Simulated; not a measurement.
# Anharmonic phonons and stability of CaS (Oldhamite, Fm-3m), part 2 of 2

Wanted: self-consistent phonon frequencies, thermal pressure and a stability verdict for CaS (Oldhamite).

DFT LDA, scalar-relativistic, plane waves, PAW; PAW set soft_1.

So far. Step 2 (A first coarse run): The start is under -3.9 GPa at this level and looks like an insulator or semiconductor on this mesh. Step 4 (Tight relaxation): The residual pressure is -3.8e-5 GPa, small enough for phonons. The relaxed cell has a = 5.563 Å (conventional setting).

The database entry behind the starting cell differs from later determinations by our own check (0.1 to 0.3 % short, probably kX units), so it need not match the best structure at ambient conditions.

## (5) Self-consistent phonons

Displacements are drawn from a Gaussian whose width depends on temperature, the forces on them update the Gaussian until it is self-consistent, and the free energy's curvature decides stability.

Contents of input.yaml:

```yaml
crystal:
  lattice:
    - [0.0, 2.781673391, 2.781673391]
    - [2.781673391, 0.0, 2.781673391]
    - [2.781673391, 2.781673391, 0.0]
  atoms:
    - { symbol: Ca, position: [0.0, 0.0, 0.0] }
    - { symbol: S, position: [0.5, 0.5, 0.5] }
kpoints:
  mp_grid: { grid: [6, 6, 6] }
hamiltonian:
  xc: lda
  pseudopotentials: { kind: paw, paw: { folder: soft_1 }, xc_functional: pbe }
scf:
  occupations: { method: fixed }
  lower_state_search: "off"
output:
  stress: true
  eigenvalues: true
phonons:
  method: fd
  dielectric: false
  supercell: [2, 2, 2]
  temperatures: { t_max: 1000, t_step: 50 }
  qpath:
    path:
      - [[0.0, 0.0, 0.0], [0.5, 0.0, 0.5], [0.625, 0.25, 0.625]]
      - [[0.375, 0.375, 0.75], [0.0, 0.0, 0.0], [0.5, 0.5, 0.5], [0.5, 0.25, 0.75], [0.5, 0.0, 0.5]]
    npoints: 10
  self_consistent:
    temperatures: [100.0, 300.0, 600.0]
    max_frames: 96
    max_frequency_error: 3.0
```

The run is started by

```
> dft run input.yaml --threads 8 --pin off --max-ram 16384MiB --backend cpu --events-out ev --progress --plain --runs-dir out
```

Numbers of over 12 decimals in the logs are rounded to 6 here.

Log:

```text
[...]
Crystal: 16 atoms, lattice volume = 344.380 Å³
Basis set: ecut = 420 eV, 6735 PW (Γ)
Bands: 80, of which v1, the nominal top of the filled ones, is band 64 counted from 1 (63 counted from 0)
Symmetry: 384 space group operations
k-points: 4 of 27
[...]
SCF iter   1: F=—  HF=-21173.616051 eV  |F-HF|=—  |Δ(HF+E_count)|=         —  Δρ=1.10e-7  dr2=2.99e-11  ethr=1.00e-12  ⟨swp⟩=3.0  Hψ=805  notcnv=0  defer=8
[...]
SCF iter   2: F=-21173.616051 eV  HF=-21173.616051 eV  |F-HF|=0.00e0  |Δ(HF+E_count)|=  7.28e-12  Δρ=5.67e-8  dr2=7.42e-12  ethr=1.00e-12  ⟨swp⟩=8.8  Hψ=945  notcnv=0
SCF 1 converged in 2 iterations: F = -21173.616051 eV  dr2 = 7.42e-12
[...]
Symmetry: 8 space group operations
k-points: 6 of 27 (time reversal used)
[...]
SCF iter   1: F=—  HF=-21173.616041 eV  |F-HF|=—  |Δ(HF+E_count)|=         —  Δρ=5.97e-5  dr2=2.59e-5  ethr=6.83e-9  ⟨swp⟩=3.0  Hψ=1831  notcnv=0  defer=80
eigensolver tolerance schedule calibrated: the retry pair's looser diagonalisation under-reported the residual by θ = 0.66 (0.12/decade); ethr = c·dr2/N_el runs at the constant in force after the calibration composes with the one it found (an armed cap, an earlier calibration), c = 7.3e-2
[...]
SCF iter   2: F=—  HF=-21173.616033 eV  |F-HF|=—  |Δ(HF+E_count)|=   7.64e-6  Δρ=2.40e-5  dr2=2.80e-6  ethr=6.83e-9  ⟨swp⟩=2.0  Hψ=749  notcnv=0  defer=79
[...]
SCF iter   7: F=-21173.616032 eV  HF=-21173.616032 eV  |F-HF|=0.00e0  |Δ(HF+E_count)|=  7.28e-12  Δρ=1.63e-8  dr2=8.63e-13  ethr=1.00e-12  ⟨swp⟩=6.7  Hψ=2020  notcnv=0
SCF 2 converged in 7 iterations: F = -21173.616032 eV  dr2 = 8.63e-13
[...]
SCF iter   7: F=-21173.616033 eV  HF=-21173.616033 eV  |F-HF|=7.28e-12  |Δ(HF+E_count)|=  1.09e-11  Δρ=8.04e-9  dr2=2.08e-13  ethr=1.00e-12  ⟨swp⟩=6.0  Hψ=1842  notcnv=0
SCF 3 converged in 7 iterations: F = -21173.616033 eV  dr2 = 2.08e-13
[...]
── the supercell at rest and the probe, ahead of the frames of phonons at temperature ──
Symmetry: 1 space group operations
k-points: 14 of 27 (time reversal used)
[...]
SCF iter   1: F=—  HF=-21176.363982 eV  |F-HF|=—  |Δ(HF+E_count)|=         —  Δρ=3.65e-2  dr2=6.71e0  ethr=3.10e-3  ⟨swp⟩=5.9  Hψ=4104  notcnv=0  defer=144
[...]
SCF iter   8: F=-21173.616051 eV  HF=-21173.616051 eV  |F-HF|=3.02e-10  |Δ(HF+E_count)|=   1.20e-6  Δρ=3.71e-7  dr2=5.14e-10  ethr=1.25e-12  ⟨swp⟩=6.1  Hψ=4167  notcnv=0
SCF 1 converged in 8 iterations: F = -21173.616051 eV  dr2 = 5.14e-10
SCF iter   1: F=—  HF=-21176.363119 eV  |F-HF|=—  |Δ(HF+E_count)|=         —  Δρ=3.65e-2  dr2=6.71e0  ethr=3.10e-3  ⟨swp⟩=5.9  Hψ=4125  notcnv=0  defer=148
[...]
SCF iter   9: F=-21173.614600 eV  HF=-21173.614600 eV  |F-HF|=1.82e-11  |Δ(HF+E_count)|=  6.29e-10  Δρ=1.63e-7  dr2=8.70e-11  ethr=1.25e-12  ⟨swp⟩=5.1  Hψ=3742  notcnv=0
SCF 2 converged in 9 iterations: F = -21173.614600 eV  dr2 = 8.70e-11
[...]
── population 1 of phonons at temperature: 8 frames at 600 K, the first ──
── frame 1/8 of population 1 ──
[...]
SCF iter   1: F=—  HF=-21175.547834 eV  |F-HF|=—  |Δ(HF+E_count)|=         —  Δρ=3.81e-2  dr2=7.70e0  ethr=3.10e-3  ⟨swp⟩=7.3  Hψ=4351  notcnv=0  defer=189
[...]
SCF iter  10: F=-21172.455561 eV  HF=-21172.455561 eV  |F-HF|=9.46e-11  |Δ(HF+E_count)|=  3.13e-10  Δρ=1.88e-7  dr2=2.10e-10  ethr=1.25e-12  ⟨swp⟩=5.3  Hψ=3761  notcnv=0
SCF 1 converged in 10 iterations: F = -21172.455561 eV  dr2 = 2.10e-10
── frame 2/8 of population 1 ──
SCF iter   1: F=—  HF=-21175.354025 eV  |F-HF|=—  |Δ(HF+E_count)|=         —  Δρ=3.85e-2  dr2=7.87e0  ethr=3.10e-3  ⟨swp⟩=7.1  Hψ=4183  notcnv=0  defer=192
[...]
SCF iter  10: F=-21172.199579 eV  HF=-21172.199579 eV  |F-HF|=4.73e-11  |Δ(HF+E_count)|=  1.78e-10  Δρ=1.64e-7  dr2=1.32e-10  ethr=1.25e-12  ⟨swp⟩=5.4  Hψ=3765  notcnv=0
SCF 1 converged in 10 iterations: F = -21172.199579 eV  dr2 = 1.32e-10
[...]
── frame 3/8 of population 1 ──
SCF iter   1: F=—  HF=-21175.589728 eV  |F-HF|=—  |Δ(HF+E_count)|=         —  Δρ=3.75e-2  dr2=7.27e0  ethr=3.10e-3  ⟨swp⟩=7.1  Hψ=4434  notcnv=0  defer=183
[...]
SCF iter  10: F=-21172.626135 eV  HF=-21172.626135 eV  |F-HF|=7.64e-11  |Δ(HF+E_count)|=  6.91e-11  Δρ=1.53e-7  dr2=1.65e-10  ethr=1.25e-12  ⟨swp⟩=5.2  Hψ=3718  notcnv=0
SCF 1 converged in 10 iterations: F = -21172.626135 eV  dr2 = 1.65e-10
── frame 4/8 of population 1 ──
SCF iter   1: F=—  HF=-21175.516223 eV  |F-HF|=—  |Δ(HF+E_count)|=         —  Δρ=3.78e-2  dr2=7.45e0  ethr=3.10e-3  ⟨swp⟩=7.4  Hψ=4482  notcnv=0  defer=185
[...]
SCF iter   2: F=—  HF=-21173.019298 eV  |F-HF|=—  |Δ(HF+E_count)|=    2.50e0  Δρ=1.63e-2  dr2=1.40e0  ethr=3.10e-3  ⟨swp⟩=3.4  Hψ=2499  notcnv=0  defer=173
[...]
k-point 2: bands = [... 60 lower, 5.7555, 5.7555, 6.1524, 6.1524, 8.8594, 9.8030, 9.9572, 9.9572, ... 12 higher]
  k-point 3: bands = [... 60 lower, 5.5798, 5.6731, 5.7018, 5.7018, 9.9231, 9.9231, 10.2502, 10.2502, ... 12 higher]
[...]
stress (GPa, positive in compression): xx 0.4782 ± 0.0056, yy 0.4782 ± 0.0056, zz 0.4782 ± 0.0056, yz -0.0000 ± 0.0000, xz -0.0000 ± 0.0000, xy -0.0000 ± 0.0000
[...]
nothing is told beyond the Gaussian: the rings are not walked yet
    frequencies (cm⁻¹; below zero: imaginary; ±: error) of the harmonic crystal, of the Gaussian, of the free energy's second derivatives, each in its own ascending order
      q 0.0000 0.0000 0.0000
           242.03      245.31 ±  0.05      243.31 ±  0.05
           242.03      245.31 ±  0.05      243.31 ±  0.05
           242.03      245.31 ±  0.05      243.31 ±  0.05
      q 0.0000 0.0000 0.5000, and 3 like it
           173.14      175.14 ±  0.03      173.46 ±  0.03
           173.14      175.14 ±  0.03      173.46 ±  0.03
           209.08      210.93 ±  0.04      209.05 ±  0.04
           209.08      210.93 ±  0.04      209.05 ±  0.04
           271.73      273.14 ±  0.03      271.93 ±  0.03
           284.58      285.39 ±  0.05      284.33 ±  0.04
      q 0.0000 0.5000 0.5000, and 2 like it
           122.04      121.24 ±  0.06      121.22 ±  0.05
           122.04      121.24 ±  0.06      121.22 ±  0.05
           185.08      184.43 ±  0.06      184.34 ±  0.05
           249.72      253.45 ±  0.08      251.62 ±  0.07
           249.72      253.45 ±  0.08      251.62 ±  0.07
           266.99      270.49 ±  0.06      268.87 ±  0.06
  at 300 K
[...]
the ions' mean positions are those at rest
[...]
pressure 0.8635 ± 0.0074 GPa; at rest 0.0132, so that the ions' motion makes +0.8503
[...]
nothing is told beyond the Gaussian: the rings are not walked yet
[...]
q 0.0000 0.0000 0.0000
           242.03      247.79 ±  0.05      242.33 ±  0.06
           242.03      247.79 ±  0.05      242.33 ±  0.06
           242.03      247.79 ±  0.05      242.33 ±  0.06
      q 0.0000 0.0000 0.5000, and 3 like it
           173.14      176.67 ±  0.02      172.32 ±  0.03
           173.14      176.67 ±  0.02      172.32 ±  0.03
           209.08      212.19 ±  0.05      207.21 ±  0.06
           209.08      212.19 ±  0.05      207.21 ±  0.06
           271.73      274.13 ±  0.12      270.92 ±  0.12
           284.58      286.02 ±  0.10      283.24 ±  0.11
      q 0.0000 0.5000 0.5000, and 2 like it
[...]
at 600 K
[...]
the ions' mean positions are those at rest
[...]
pressure 1.5618 ± 0.0120 GPa; at rest 0.0132, so that the ions' motion makes +1.5486
[...]
nothing is told beyond the Gaussian: the rings are not walked yet
[...]
q 0.0000 0.0000 0.0000
[...]
q 0.0000 0.0000 0.5000, and 3 like it
[...]
q 0.0000 0.5000 0.5000, and 2 like it
[...]
ASR residual: 5.538e-5 → 0.000e0 eV/Å²; symmetrization residual: 3.769e-5 eV/Å²
  largest component of a force at the reference: 7.5e-29 eV/Å
  ASR residual per site (eV/Å²): 2.22e-5 5.54e-5
  Γ frequencies (cm⁻¹): 0.00 0.00 0.00 242.03 242.03 242.03
  density of states and harmonic sums: on the 2×2×2 q-mesh (no non-analytic term)
[...]
--- Phonons at temperature: the self-consistent harmonic approximation ---
  32 frames of 16 atoms (2×2×2 cells), in populations of 8, 8 at 600 K and 8 at 300 K and 8 at 100 K: nothing lacks frames
  at 100 K
[...]
the ions' mean positions are those at rest
[...]
pressure 0.4782 ± 0.0056 GPa; at rest 0.0132, so that the ions' motion makes +0.4650
[...]
beyond the Gaussian, in the hollow that it stands in and those that the ions reach from there, by exact statistics on the surface that is fitted to the frames (rings of 10 beads):
      free energy -0.000111 ± 0.000014 eV a cell
      leaving out a pair of frames, or group of many, changes the fitted energy by up to 0.00 k_B T, T the rings' temperature (one standard deviation); of these ± those of the frequencies lack the bias that few frames leave, and those of the mean squares the mean places' part of it
      pressure +0.0012 ± 0.0005 GPa; with it, by the rings' own mean, 0.4794 ± 0.0054, so that the ions' motion makes +0.4662: by the supercell's own 45 modes alone, as the Gaussian's
      mean square displacement, over the three axes, of site 0 from 0, Ca, the most changed: 0.00757 ± 0.00002 Å², of which +0.00008 beyond the Gaussian's
      softest frequency by how far the rings' centres move (above zero always: no sign of whether the crystal stands): 121.21 ± 0.05 cm⁻¹ at q 0.0000 0.5000 0.5000
[...]
q 0.0000 0.0000 0.0000
[...]
q 0.0000 0.0000 0.5000, and 3 like it
[...]
q 0.0000 0.5000 0.5000, and 2 like it
[...]
at 300 K
[...]
the ions' mean positions are those at rest
[...]
pressure 0.8635 ± 0.0074 GPa; at rest 0.0132, so that the ions' motion makes +0.8503
[...]
free energy -0.000832 ± 0.000040 eV a cell
[...]
q 0.0000 0.0000 0.0000
[...]
q 0.0000 0.0000 0.5000, and 3 like it
[...]
q 0.0000 0.5000 0.5000, and 2 like it
[...]
at 600 K
[...]
the ions' mean positions are those at rest
[...]
pressure 1.5618 ± 0.0120 GPa; at rest 0.0132, so that the ions' motion makes +1.5486
[...]
free energy -0.002977 ± 0.000162 eV a cell
[...]
q 0.0000 0.0000 0.0000
[...]
q 0.0000 0.0000 0.5000, and 3 like it
[...]
271.73      276.18 ±  0.20      270.09 ±  0.22
           284.58      287.00 ±  0.18      281.72 ±  0.19
      q 0.0000 0.5000 0.5000, and 2 like it
           122.04      119.32 ±  0.10      119.17 ±  0.09
           122.04      119.32 ±  0.10      119.17 ±  0.09
           185.08      183.18 ±  0.22      182.75 ±  0.21
           249.72      261.10 ±  0.23      251.56 ±  0.28
           249.72      261.10 ±  0.23      251.56 ±  0.28
           266.99      278.18 ±  0.21      269.74 ±  0.24
```

Elapsed: 3.5 min, on 8 threads of Arm Neoverse V2, shared host; peak memory 1.3 GiB.

This step gave:

```yaml
point_group: m-3m
frames_solved: 32
pressure_of_the_lattice_at_rest: 0.01320 GPa
```

100 K; each column in its own order of rank; one wavevector of each set of like ones; translations left out; no LO-TO term. Modes at 100K, by row:

| q1 | q2 | q3 | rank | harmonic (cm⁻¹) | gaussian (cm⁻¹) | gaussian error (cm⁻¹) | hessian (cm⁻¹) | hessian error (cm⁻¹) | path integral (cm⁻¹) | path integral error (cm⁻¹) |
| --- | --- | --- | --- | --- | --- | --- | --- | --- | --- | --- |
| 0 | 0 | 0 | 1 | 242 | 245.3 | 0 | 243.3 | 0 | 243.1 | 0.3 |
| 0 | 0 | 0 | 2 | 242 | 245.3 | 0 | 243.3 | 0 | 243.1 | 0.3 |
| 0 | 0 | 0 | 3 | 242 | 245.3 | 0 | 243.3 | 0 | 243.1 | 0.3 |
| 0 | 0 | 0.5 | 1 | 173.1 | 175.1 | 0 | 173.5 | 0 | 173.4 | 0.2 |
| 0 | 0 | 0.5 | 2 | 173.1 | 175.1 | 0 | 173.5 | 0 | 173.4 | 0.2 |
| 0 | 0 | 0.5 | 3 | 209.1 | 210.9 | 0 | 209 | 0 | 209 | 0.2 |
| 0 | 0 | 0.5 | 4 | 209.1 | 210.9 | 0 | 209 | 0 | 209 | 0.2 |
| 0 | 0 | 0.5 | 5 | 271.7 | 273.1 | 0 | 271.9 | 0 | 271.9 | 0.2 |
| 0 | 0 | 0.5 | 6 | 284.6 | 285.4 | 0 | 284.3 | 0 | 284.4 | 0.2 |
| 0 | 0.5 | 0.5 | 1 | 122 | 121.2 | 0.1 | 121.2 | 0.1 | 121.2 | 0 |
| 0 | 0.5 | 0.5 | 2 | 122 | 121.2 | 0.1 | 121.2 | 0.1 | 121.2 | 0 |
| 0 | 0.5 | 0.5 | 3 | 185.1 | 184.4 | 0.1 | 184.3 | 0.1 | 184.3 | 0.1 |
| 0 | 0.5 | 0.5 | 4 | 249.7 | 253.5 | 0.1 | 251.6 | 0.1 | 251.7 | 0.3 |
| 0 | 0.5 | 0.5 | 5 | 249.7 | 253.5 | 0.1 | 251.6 | 0.1 | 251.7 | 0.3 |
| 0 | 0.5 | 0.5 | 6 | 267 | 270.5 | 0.1 | 268.9 | 0.1 | 268.8 | 0.3 |

300 K; each column in its own order of rank; one wavevector of each set of like ones; translations left out; no LO-TO term. Modes at 300K, by row:

| q1 | q2 | q3 | rank | harmonic (cm⁻¹) | gaussian (cm⁻¹) | gaussian error (cm⁻¹) | hessian (cm⁻¹) | hessian error (cm⁻¹) | path integral (cm⁻¹) | path integral error (cm⁻¹) |
| --- | --- | --- | --- | --- | --- | --- | --- | --- | --- | --- |
| 0 | 0 | 0 | 1 | 242 | 247.8 | 0.1 | 242.3 | 0.1 | 241.8 | 0.5 |
| 0 | 0 | 0 | 2 | 242 | 247.8 | 0.1 | 242.3 | 0.1 | 241.8 | 0.5 |
| 0 | 0 | 0 | 3 | 242 | 247.8 | 0.1 | 242.3 | 0.1 | 241.8 | 0.5 |
| 0 | 0 | 0.5 | 1 | 173.1 | 176.7 | 0 | 172.3 | 0 | 172.1 | 0.2 |
| 0 | 0 | 0.5 | 2 | 173.1 | 176.7 | 0 | 172.3 | 0 | 172.1 | 0.2 |
| 0 | 0 | 0.5 | 3 | 209.1 | 212.2 | 0.1 | 207.2 | 0.1 | 206.7 | 0.3 |
| 0 | 0 | 0.5 | 4 | 209.1 | 212.2 | 0.1 | 207.2 | 0.1 | 206.7 | 0.3 |
| 0 | 0 | 0.5 | 5 | 271.7 | 274.1 | 0.1 | 270.9 | 0.1 | 271 | 0.3 |
| 0 | 0 | 0.5 | 6 | 284.6 | 286 | 0.1 | 283.2 | 0.1 | 282.8 | 0.3 |
| 0 | 0.5 | 0.5 | 1 | 122 | 120.6 | 0.1 | 120.5 | 0 | 120.5 | 0.1 |
| 0 | 0.5 | 0.5 | 2 | 122 | 120.6 | 0.1 | 120.5 | 0 | 120.5 | 0.1 |
| 0 | 0.5 | 0.5 | 3 | 185.1 | 184 | 0.1 | 183.8 | 0.1 | 183.7 | 0.1 |
| 0 | 0.5 | 0.5 | 4 | 249.7 | 256.2 | 0.1 | 251.3 | 0.1 | 251 | 0.3 |
| 0 | 0.5 | 0.5 | 5 | 249.7 | 256.2 | 0.1 | 251.3 | 0.1 | 251 | 0.3 |
| 0 | 0.5 | 0.5 | 6 | 267 | 273.2 | 0.2 | 268.8 | 0.2 | 268.7 | 0.3 |

600 K; each column in its own order of rank; one wavevector of each set of like ones; translations left out; no LO-TO term. Modes at 600K, by row:

| q1 | q2 | q3 | rank | harmonic (cm⁻¹) | gaussian (cm⁻¹) | gaussian error (cm⁻¹) | hessian (cm⁻¹) | hessian error (cm⁻¹) | path integral (cm⁻¹) | path integral error (cm⁻¹) |
| --- | --- | --- | --- | --- | --- | --- | --- | --- | --- | --- |
| 0 | 0 | 0 | 1 | 242 | 252 | 0.2 | 241.5 | 0.2 | 241.1 | 0.6 |
| 0 | 0 | 0 | 2 | 242 | 252 | 0.2 | 241.5 | 0.2 | 241.1 | 0.6 |
| 0 | 0 | 0 | 3 | 242 | 252 | 0.2 | 241.5 | 0.2 | 241.1 | 0.6 |
| 0 | 0 | 0.5 | 1 | 173.1 | 179.3 | 0.1 | 171.1 | 0.1 | 171 | 0.4 |
| 0 | 0 | 0.5 | 2 | 173.1 | 179.3 | 0.1 | 171.1 | 0.1 | 171 | 0.4 |
| 0 | 0 | 0.5 | 3 | 209.1 | 214.5 | 0.1 | 205.2 | 0.1 | 205 | 0.5 |
| 0 | 0 | 0.5 | 4 | 209.1 | 214.5 | 0.1 | 205.2 | 0.1 | 205 | 0.5 |
| 0 | 0 | 0.5 | 5 | 271.7 | 276.2 | 0.2 | 270.1 | 0.2 | 269.6 | 0.4 |
| 0 | 0 | 0.5 | 6 | 284.6 | 287 | 0.2 | 281.7 | 0.2 | 281.5 | 0.6 |
| 0 | 0.5 | 0.5 | 1 | 122 | 119.3 | 0.1 | 119.2 | 0.1 | 119 | 0.1 |
| 0 | 0.5 | 0.5 | 2 | 122 | 119.3 | 0.1 | 119.2 | 0.1 | 119 | 0.1 |
| 0 | 0.5 | 0.5 | 3 | 185.1 | 183.2 | 0.2 | 182.7 | 0.2 | 182.8 | 0.3 |
| 0 | 0.5 | 0.5 | 4 | 249.7 | 261.1 | 0.2 | 251.6 | 0.3 | 251.8 | 0.5 |
| 0 | 0.5 | 0.5 | 5 | 249.7 | 261.1 | 0.2 | 251.6 | 0.3 | 251.8 | 0.5 |
| 0 | 0.5 | 0.5 | 6 | 267 | 278.2 | 0.2 | 269.7 | 0.2 | 269.6 | 0.7 |

By temperature, by row:

| T (K) | verdict | pressure (GPa) | error (GPa) | vibrational free energy (eV/cell) | entropy (J/mol-cell/K) | free energy beyond the Gaussian (eV/cell) | mean-square displacement of the first Ca, sum over three axes, rings (Å²) | rings doubtful |
| --- | --- | --- | --- | --- | --- | --- | --- | --- |
| 100 | stable | 0.4782 | 0.0056 | 0.07152 | 10.85 | -1.11e-4 | 0.007565 | false |
| 300 | stable | 0.8635 | 0.0074 | 0.006125 | 48.83 | -8.32e-4 | 0.01636 | false |
| 600 | stable | 1.562 | 0.012 | -0.198 | 79.26 | -0.00298 | 0.03146 | false |

The lowest frequency on the supercell's wavevectors (translations apart) by temperature:

| temperature (K) | harmonic (cm⁻¹) | gaussian (cm⁻¹) | hessian (cm⁻¹) | path integral (cm⁻¹) |
| --- | --- | --- | --- | --- |
| 100 | 122 | 121 | 121 | 121 |
| 300 | 122 | 121 | 120 | 120 |
| 600 | 122 | 119 | 119 | 119 |

Free-energy Hessian at 600 K, interpolated by phonopy, no LO-TO term. Phonon branches along the path, in cm⁻¹:

| point | branch 1 | branch 2 | branch 3 | branch 4 | branch 5 | branch 6 |
| --- | --- | --- | --- | --- | --- | --- |
| Γ | 0 | 0 | 0 | 242 | 242 | 242 |
| halfway | 101 | 101 | 193 | 226 | 253 | 253 |
| X | 119 | 119 | 183 | 252 | 252 | 270 |
| halfway | 125 | 140 | 182 | 247 | 254 | 270 |
| U | 139 | 177 | 184 | 232 | 258 | 270 |
| jump to K | 139 | 177 | 184 | 232 | 258 | 270 |
| halfway | 121 | 129 | 203 | 213 | 258 | 259 |
| Γ | 0 | 0 | 0 | 242 | 242 | 242 |
| halfway | 106 | 106 | 179 | 231 | 231 | 271 |
| L | 171 | 171 | 205 | 205 | 270 | 282 |
| halfway | 161 | 167 | 213 | 215 | 265 | 268 |
| W | 165 | 165 | 195 | 214 | 266 | 266 |
| halfway | 137 | 151 | 180 | 240 | 257 | 270 |
| X | 119 | 119 | 183 | 252 | 252 | 270 |

The phonon branches as a text plot (rows in cm⁻¹):

```
    278 |                                    *********
    266 |          *************            *   *****************
    255 |    ************************    ***                 ****
    243 |****          **   **     ********    *             **
    231 |    *****       **   **   **      ****             *
    219 |                  *     **            *      ******
    207 |       **          *****            ** ****** **
    195 |     **  *                                      **
    184 |          ********                 *              * ****
    172 |                ***                     ******    **
    160 |    *              **   **             *    *******
    148 |               *  *  **               *            **
    136 |              * **   **           *                 **
    124 |          ******       *            **               ***
    112 |  **   ***                **
    101 |     **                 **      ** *
     89 |    *
     77 |                                  *
     65 |  **                      ***
     53 | *                             ***
     41 |
     30 | *                          *  *
     18 |
      6 |*                            **
         Γ           X  U|K            Γ         L        W     X
```

On this path the spectrum ends at 284 cm⁻¹ (between Γ and L). No branch goes imaginary on this path.

## (6) Summary of results

| Property | Result |
| --- | --- |
| 100 K | stable; softest mode 121 cm⁻¹ (harmonic 122); pressure 0.478 GPa |
| 300 K | stable; softest mode 120 cm⁻¹ (harmonic 122); pressure 0.864 GPa |
| 600 K | stable; softest mode 119 cm⁻¹ (harmonic 122); pressure 1.56 GPa |

**Reading.** At fixed cell CaS (Oldhamite) is judged stable at 100 K, stable at 300 K and stable at 600 K. The crystal is harmonically stable on these wavevectors; at fixed cell its lowest frequency is 122 cm⁻¹ in the harmonic picture and 119 cm⁻¹ from the free energy at 600 K. At 600 K the largest relative shift among harmonically stable modes above 20 cm⁻¹ that exceeds three times its error is at q = (0, 0.5, 0.5): 122 cm⁻¹ becomes 119 ± 0.1 cm⁻¹, matching modes by rank. The pressure column includes 0.013 GPa of the lattice at rest on the supercell's coarser k-mesh; in the Gaussian the ions' motion adds +1.55 GPa at 600 K, from the supercell's own modes alone. The cell is held fixed, the 16-atom supercell samples only its own wavevectors, and LO–TO splitting and linewidths are not included; the verdicts are statistical. The PAW files were made for PBE and are used here under another functional, for which the program regenerates the frozen cores. The cell of these runs is 6 % smaller in volume than the database cell; frequencies and all that rests on them shift with it.

[Logs are printed without paths, hosts, clocks, repeated set-up lines and the standing remarks that a program may print on its own settings, such as how far it seeks lower states.]

[Hosts, paths, dates, database ids (printed as entryN), source tags and the programs' standing remarks are cut or masked in the printed files.]

[A step with changed settings may run another functional than the one named; its input shows which.]
